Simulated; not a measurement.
# GaN (Fm-3m): phonons and vibrational spectra

Wanted: phonon frequencies of GaN (Fm-3m) and what follows from them.

Program: an electronic-structure code. Level of theory: DFT LDA, scalar-relativistic, plane waves, norm-conserving pseudopotentials. Results are calculated unless marked as measured.

## (1) The starting structure

Symmetry: Fm-3m, No. 225, cubic system. The conventional cell has a = 4.270 Å, b = 4.270 Å, c = 4.270 Å, α = 90.00°, β = 90.00°, γ = 90.00°. Nearest to Ga lie 6 N at 2.14 Å. Nearest to N lie 6 Ga at 2.14 Å. Farther neighbours and most contacts between anions are not listed.

## (2) Rough relaxation

A rough relaxation comes first, because large forces or stress need no tight tolerances yet.

Input file input.yaml:

```yaml
crystal:
  lattice:
    - [0.0, 2.135235, 2.135235]
    - [2.135235, 0.0, 2.135235]
    - [2.135235, 2.135235, 0.0]
  atoms:
    - { symbol: Ga, position: [0.0, 0.0, 0.0] }
    - { symbol: "N", position: [0.5, 0.5, 0.5] }
kpoints:
  mp_grid: { grid: [8, 8, 8] }
hamiltonian:
  xc: lda
  pseudopotentials: { kind: nc }
scf:
  occupations: { method: gaussian, width: 0.1 }
output:
  forces: true
  stress: true
  eigenvalues: true
relax:
  adjacent_minimum: "off"
  f_tol: 0.05
  max_steps: 80
  cell: { stress_tol: 0.5 }
```

On the command line:

```
> dft run input.yaml --threads 4 --pin off --max-ram 10240MiB --backend cpu --events-out ev --progress --plain --runs-dir out
```

Numbers of over 12 decimals in the logs are rounded to 6 here.

Output:

```text
The last accepted step is kept in <dir> (removed where the run ends without a failure and the disk answers)
Engine: dft, aarch64-unknown-linux-gnu
Pseudopotentials: kind: nc
Pseudopotential: Ga, nc, valence charge 13, recommended cutoff 1088.45545 eV (normal), Ga.nc.paw (PseudoDojo's, or run here from an input of PseudoDojo's: the run reads no file of this project's for it)
[...]
--- Relaxed structure (4 steps of the walk, 4 accepted, 1 SCFs on fresh bases) ---
  F+E_penalty+E_count = -2360.37876069 eV   max|allowed force component| = 1.147e-29 eV/Å   (the final SCF, on the basis selected at the relaxed cell)
  cell:  # Å, volume = 18.2473 Å³
    - [0, 2.089567, 2.089567]
    - [2.089567, 0, 2.089567]
    - [2.089567, 2.089567, 0]
  atoms:
    - { symbol: Ga, position: [0, 0, 0] }
    - { symbol: N, position: [0.5, 0.5, 0.5] }
[key lines of the parts left out:]
SCF converged after 3 iterations
Free energy (F): -2360.378761 eV
Fermi energy:    14.951158 eV
P = ⅓ Tr σ = -0.0040 GPa (-0.040 kbar)
```

It took 2.4 s on 4 threads of Arm Neoverse V1, shared host; peak memory 0.31 GiB; 8.6 s of CPU time.

Step by step:

```tsv
step	energy less that of the first step (eV)	largest force component (eV/Å)	pressure (GPa)	volume (Å³)
1	0.0000	0.0000	-13.86	19.47
2	-0.0494	0.0000	-5.34	18.66
3	-0.0564	0.0000	0.77	18.19
4	-0.0565	0.0000	0.00	18.25
5*	-0.0564	0.0000	0.00	18.25
```

Relaxation steps marked * repeat the geometry before them on a plane-wave basis chosen anew for their cell, so energy and pressure can jump there.

Forces are held to the 48 operations that the run works with; a distortion that breaks them can't arise in this run.

```tsv
conventional cell, symmetrised	before	after	change
a (Å)	4.270	4.179	-2.1 %
b (Å)	4.270	4.179	-2.1 %
c (Å)	4.270	4.179	-2.1 %
volume (Å³/atom)	9.74	9.12	-6.3 %
```

Final coordinates:

```cif
data_structure
_symmetry_space_group_name_H-M 'P 1'
_symmetry_Int_Tables_number 1
_cell_length_a 2.9551
_cell_length_b 2.9551
_cell_length_c 2.9551
_cell_angle_alpha 60.000
_cell_angle_beta 60.000
_cell_angle_gamma 60.000
_cell_volume 18.25
loop_
_atom_site_label
_atom_site_type_symbol
_atom_site_fract_x
_atom_site_fract_y
_atom_site_fract_z
_atom_site_occupancy
Ga1 Ga 0.00000 0.00000 0.00000 1
N2 N 0.50000 0.50000 0.50000 1
```

Numbers from this step:

| Item | Value |
| --- | --- |
| pressure | -0.003978 GPa |
| volume per atom | 9.124 Å³ |
| gap on the k-mesh | 0.6384 eV |
| direct gap on mesh | 3.249 eV |

In this step the volume went from 9.74 to 9.12 Å³/atom.

## (3) Bringing the structure to rest

Harmonic phonons are second derivatives at a point where the forces vanish, and they are wanted at zero stress, so atoms and cell are relaxed first.

Input file input.yaml:

```yaml
crystal:
  lattice:
    - [0.0, 2.0895666501, 2.0895666501]
    - [2.0895666501, 0.0, 2.0895666501]
    - [2.0895666501, 2.0895666501, 0.0]
  atoms:
    - { symbol: Ga, position: [0.0, 0.0, 0.0] }
    - { symbol: "N", position: [0.5, 0.5, 0.5] }
kpoints:
  mp_grid: { grid: [10, 10, 10] }
hamiltonian:
  xc: lda
  pseudopotentials: { kind: nc }
scf:
  occupations: { method: gaussian, width: 0.02 }
output:
  forces: true
  stress: true
  eigenvalues: true
  write_density: true
  write_potential: true
  elf: true
  volumetric_format: npy
relax:
  adjacent_minimum: "off"
  f_tol: 0.005
  max_steps: 80
  cell: { stress_tol: 0.05 }
```

Output:

```text
[...]
Crystal: 2 atoms, lattice volume = 18.247 Å³
Basis set: ecut = 1142.878222 eV, 1639 PW (Γ)
Bands: 13, of which v1, the nominal top of the filled ones, is band 9 counted from 1 (8 counted from 0)
Symmetry: 48 space group operations
[...]
k-points: 47 of 1000
[...]
SCF iter   1: F=—  HF=-2360.819064 eV  |F-HF|=—  |Δ(HF+E_count)|=         —  Δρ=9.24e-2  dr2=1.51e0  ethr=3.10e-3  ⟨swp⟩=5.0  Hψ=3488  notcnv=0
[...]
SCF iter   7: F=-2360.380170 eV  HF=-2360.380170 eV  |F-HF|=6.17e-9  |Δ(HF+E_count)|=   1.13e-7  Δρ=1.09e-5  dr2=8.82e-9  ethr=5.56e-10  ⟨swp⟩=8.0  Hψ=3537  notcnv=0
SCF 1 converged in 7 iterations: F = -2360.380170 eV  dr2 = 8.82e-9
relax step   1: F+E_penalty+E_count = -2360.38016999 eV  Δ(F+E_penalty+E_count) = +0.000e0 eV  max|allowed force component| = 8.362e-29 eV/Å  Δτ_max = 0.0000 Å  P = +0.027 GPa  Ω = 18.247 Å³  (7 SCF iters, dr2 threshold 1.00e-7 eV, accepted)
[...]
SCF iter   4: F=-2360.380170 eV  HF=-2360.380170 eV  |F-HF|=2.73e-12  |Δ(HF+E_count)|=  3.73e-11  Δρ=5.14e-7  dr2=1.45e-11  ethr=1.00e-12  ⟨swp⟩=4.6  Hψ=2927  notcnv=0
SCF 2 converged in 4 iterations: F = -2360.380170 eV  dr2 = 1.45e-11
relax step   2: F+E_penalty+E_count = -2360.38016999 eV  Δ(F+E_penalty+E_count) = -3.406e-9 eV  max|allowed force component| = 4.234e-29 eV/Å  Δτ_max = 0.0000 Å  P = +0.027 GPa  Ω = 18.247 Å³  stress off target by 2.67e-2 GPa  SCF on the basis re-selected at this cell (its energy is not comparable with the rows above)  (4 SCF iters)
basis re-selected at this cell: Δ(F+E_penalty+E_count) = -3.406e-9 eV, ΔP = -0.001 GPa vs the last step (what re-selecting the basis moved, of the pressure what is left beyond the Pulay correction that the steps carried, after the strain that the cell walked since its last selection, with what the two solves' SCF thresholds leave and, on support functions, any second-order correction that the steps lacked; it is no m [...]
SCF converged after 4 iterations
Free energy (F): -2360.380170 eV
[...]
Internal energy: -2360.380170 eV  (E = F + TS)
E sigma→0 (E₀):  -2360.380170 eV
Fermi energy:    14.931063 eV
[...]
--- Stress (GPa, compression-positive) ---
        0.026657      -0.000000       0.000000
        0.000000       0.026657       0.000000
        0.000000       0.000000       0.026657
  P = ⅓ Tr σ = 0.0267 GPa (0.267 kbar)
--- Band table (eV; the first three rows and the last of 47) ---
  k-point 0: bands = [... 5 lower, 0.5111, 14.0771, 14.0771, 14.0771, 17.3270, 29.4496, 29.4496, 29.4496]
  k-point 1: bands = [... 5 lower, 0.4968, 12.9440, 14.1024, 14.1024, 18.2165, 27.0195, 28.6711, 28.6711]
  k-point 2: bands = [... 5 lower, 0.5084, 10.8817, 14.1784, 14.1784, 19.4357, 24.9677, 26.8868, 26.8868]
  k-point 46: bands = [... 5 lower, 3.5782, 8.4518, 9.7037, 9.9309, 19.2684, 24.4267, 25.3189, 25.6619]
--- Relaxed structure (1 steps of the walk, 1 accepted, 1 SCFs on fresh bases) ---
[...]
cell:  # Å, volume = 18.2473 Å³
    - [0.0, 2.0895666501, 2.0895666501]
    - [2.0895666501, 0.0, 2.0895666501]
    - [2.0895666501, 2.0895666501, 0.0]
  atoms:
    - { symbol: Ga, position: [0.0, 0.0, 0.0] }
    - { symbol: N, position: [0.500000, 0.500000, 0.500000] }
```

The job ended after 1.8 s (4 threads; peak memory 0.33 GiB).

Little changed from the start: no atom moved by 0.005 Å and no cell edge by 0.1 %.

This step gave:

```yaml
pressure: 0.02666 GPa
gap_on_the_k_mesh: 0.6485 eV
direct_gap_on_mesh: 3.250 eV
```

Valence density in the ac plane of the conventional cell at fractional y = 0.000, with atoms of Ga and N within 0.2 Å of it. It is the smooth field of the valence electrons, not physical close to the nuclei.

Ten even steps from '_' (0 e/Å³) to '@' (10 e/Å³), each cell a mean:
```
%%@@..____..::::::______==@@
**::________......______..==
____________________________
____________________________
..__________..::..__________
::..______::@@@@**..____..::
..::..____**%%::@@::____..::
::::______==@@%%@@..____..::
....______..==**::________..
____________________________
____________________________
::..__________..__________..
@@**..____..::::..______::@@
::@@::____..::..::..____**%%
```
Columns run along a (4.2 Å), rows up along c (4.2 Å), edges of the conventional cell, whose origin can differ from the input's. Atoms in or near the plane, at fractional coordinates: Ga at (0.00, 0.00), Ga at (0.50, 0.50), N at (0.50, 0.00), N at (0.00, 0.50).

ELF in the ac plane of the conventional cell at fractional y = 0.000, with atoms of Ga and N within 0.2 Å of it. It is the smooth field of the valence electrons, not physical close to the nuclei.

Values, 14 rows by 14 columns, each cell a mean:
```
0.17 0.39 0.22 0.28 0.66 0.77 0.50 0.36 0.69 0.78 0.48 0.19 0.33 0.26
0.36 0.27 0.15 0.25 0.54 0.75 0.77 0.77 0.79 0.68 0.39 0.17 0.20 0.33
0.19 0.18 0.17 0.18 0.33 0.54 0.66 0.68 0.61 0.44 0.23 0.16 0.17 0.19
0.50 0.46 0.33 0.19 0.18 0.25 0.28 0.28 0.26 0.21 0.16 0.23 0.39 0.48
0.78 0.74 0.59 0.33 0.17 0.15 0.22 0.25 0.19 0.15 0.21 0.44 0.68 0.78
0.59 0.74 0.74 0.46 0.18 0.27 0.39 0.32 0.35 0.19 0.26 0.61 0.79 0.69
0.12 0.59 0.78 0.50 0.19 0.36 0.17 0.06 0.32 0.25 0.28 0.68 0.77 0.36
0.36 0.69 0.78 0.48 0.19 0.33 0.26 0.17 0.39 0.22 0.28 0.66 0.77 0.50
0.77 0.79 0.68 0.39 0.17 0.20 0.33 0.36 0.27 0.15 0.25 0.54 0.75 0.77
0.68 0.61 0.44 0.23 0.16 0.17 0.19 0.19 0.18 0.17 0.18 0.33 0.54 0.66
0.28 0.26 0.21 0.16 0.23 0.39 0.48 0.50 0.46 0.33 0.19 0.18 0.25 0.28
0.25 0.19 0.15 0.21 0.44 0.68 0.78 0.78 0.74 0.59 0.33 0.17 0.15 0.22
0.32 0.35 0.19 0.26 0.61 0.79 0.69 0.59 0.74 0.74 0.46 0.18 0.27 0.39
0.06 0.32 0.25 0.28 0.68 0.77 0.36 0.12 0.59 0.78 0.50 0.19 0.36 0.17
```
Columns run along a (4.2 Å), rows up along c (4.2 Å), edges of the conventional cell, whose origin can differ from the input's. Atoms in or near the plane, at fractional coordinates: Ga at (0.00, 0.00), Ga at (0.50, 0.50), N at (0.50, 0.00), N at (0.00, 0.50).

Electrostatic potential energy in the ac plane of the conventional cell at fractional y = 0.000, with atoms of Ga and N within 0.2 Å of it. With pseudopotentials it is smooth inside the atoms' cores, unlike the true potential.

Ten even steps from '_' (-64 eV) to '@' (15 eV), each cell a mean:
```
..--**%%@@##::..==%%@@%%++::
==**%%@@@@@@##**%%@@@@%%##++
##%%@@@@@@@@@@@@@@@@@@@@%%%%
@@@@@@@@@@@@%%%%@@@@@@@@@@@@
%%@@@@@@@@%%****##%%@@@@@@%%
--**@@@@%%**--::==##@@@@%%==
__--%%@@##==..__::**%%@@**..
..==%%@@%%++::..--**%%@@##::
**%%@@@@%%##++==**%%@@@@@@##
@@@@@@@@@@%%%%##%%@@@@@@@@@@
%%@@@@@@@@@@@@@@@@@@@@@@@@%%
**##%%@@@@@@%%%%@@@@@@@@%%**
::==##@@@@%%==--**@@@@%%**--
__::**%%@@**..__--%%@@##==..
```
Columns run along a (4.2 Å; values clipped at the 3rd and 97th percentile), rows up along c (4.2 Å), edges of the conventional cell, whose origin can differ from the input's. Atoms in or near the plane, at fractional coordinates: Ga at (0.00, 0.00), Ga at (0.50, 0.50), N at (0.50, 0.00), N at (0.00, 0.50).

In this step the volume went from 9.12 to 9.12 Å³/atom.

## (4) Tight relaxation

Phonons need a cell at rest on their own settings, so the relaxation is repeated with tight tolerances on forces and stress, using the mesh and the filling of the phonon run that follows.

input.yaml, the sections that differ from step 3:

```yaml
kpoints:
  mp_grid: { grid: [12, 12, 12] }
scf:
  occupations: { method: fixed }
output:
  forces: true
  stress: true
  eigenvalues: true
relax:
  adjacent_minimum: "off"
  f_tol: 0.001
  max_steps: 60
  cell: { stress_tol: 0.01 }
# crystal, hamiltonian: as in step 3
```

Output:

```text
[...]
Crystal: 2 atoms, lattice volume = 18.247 Å³
Basis set: ecut = 1142.878222 eV, 1639 PW (Γ)
Bands: 13, of which v1, the nominal top of the filled ones, is band 9 counted from 1 (8 counted from 0)
Symmetry: 48 space group operations
[...]
k-points: 72 of 1728
[...]
k-point 71: bands = [... 5 lower, 3.5529, 9.0531, 9.0531, 9.8255, 19.8583, 24.6944, 25.0836, 25.0836]
--- Relaxed structure (3 steps of the walk, 3 accepted, 1 SCFs on fresh bases) ---
[...]
cell:  # Å, volume = 18.2497 Å³
    - [0, 2.089659, 2.089659]
    - [2.089659, 0, 2.089659]
    - [2.089659, 2.089659, 0]
  atoms:
    - { symbol: Ga, position: [0, 0, 0] }
    - { symbol: N, position: [0.5, 0.5, 0.5] }
[key lines of the parts left out:]
SCF converged after 5 iterations
Free energy (F): -2360.380376 eV
Fermi energy:    14.635406 eV
P = ⅓ Tr σ = 0.0004 GPa (0.004 kbar)
```

Wall time 4 s (4 threads); peak memory 0.36 GiB; 15 s of CPU time.

Little changed from the start: no atom moved by 0.005 Å and no cell edge by 0.1 %.

This step gave:

- pressure: 4.16e-4 GPa
- gap on the k-mesh: 0.6160 eV
- volume per atom: 9.125 Å³
- direct gap on mesh: 3.248 eV

The forces vanish by symmetry and the pressure is 0.000 GPa, within the tolerances set. The cell now holds 9.12 Å³/atom.

[end of part 1 of 3]

[Logs are printed without paths, hosts, clocks, repeated set-up lines and the standing remarks that a program may print on its own settings, such as how far it seeks lower states.]

[Hosts, paths, dates, database ids (printed as entryN), source tags and the programs' standing remarks are cut or masked in the printed files.]
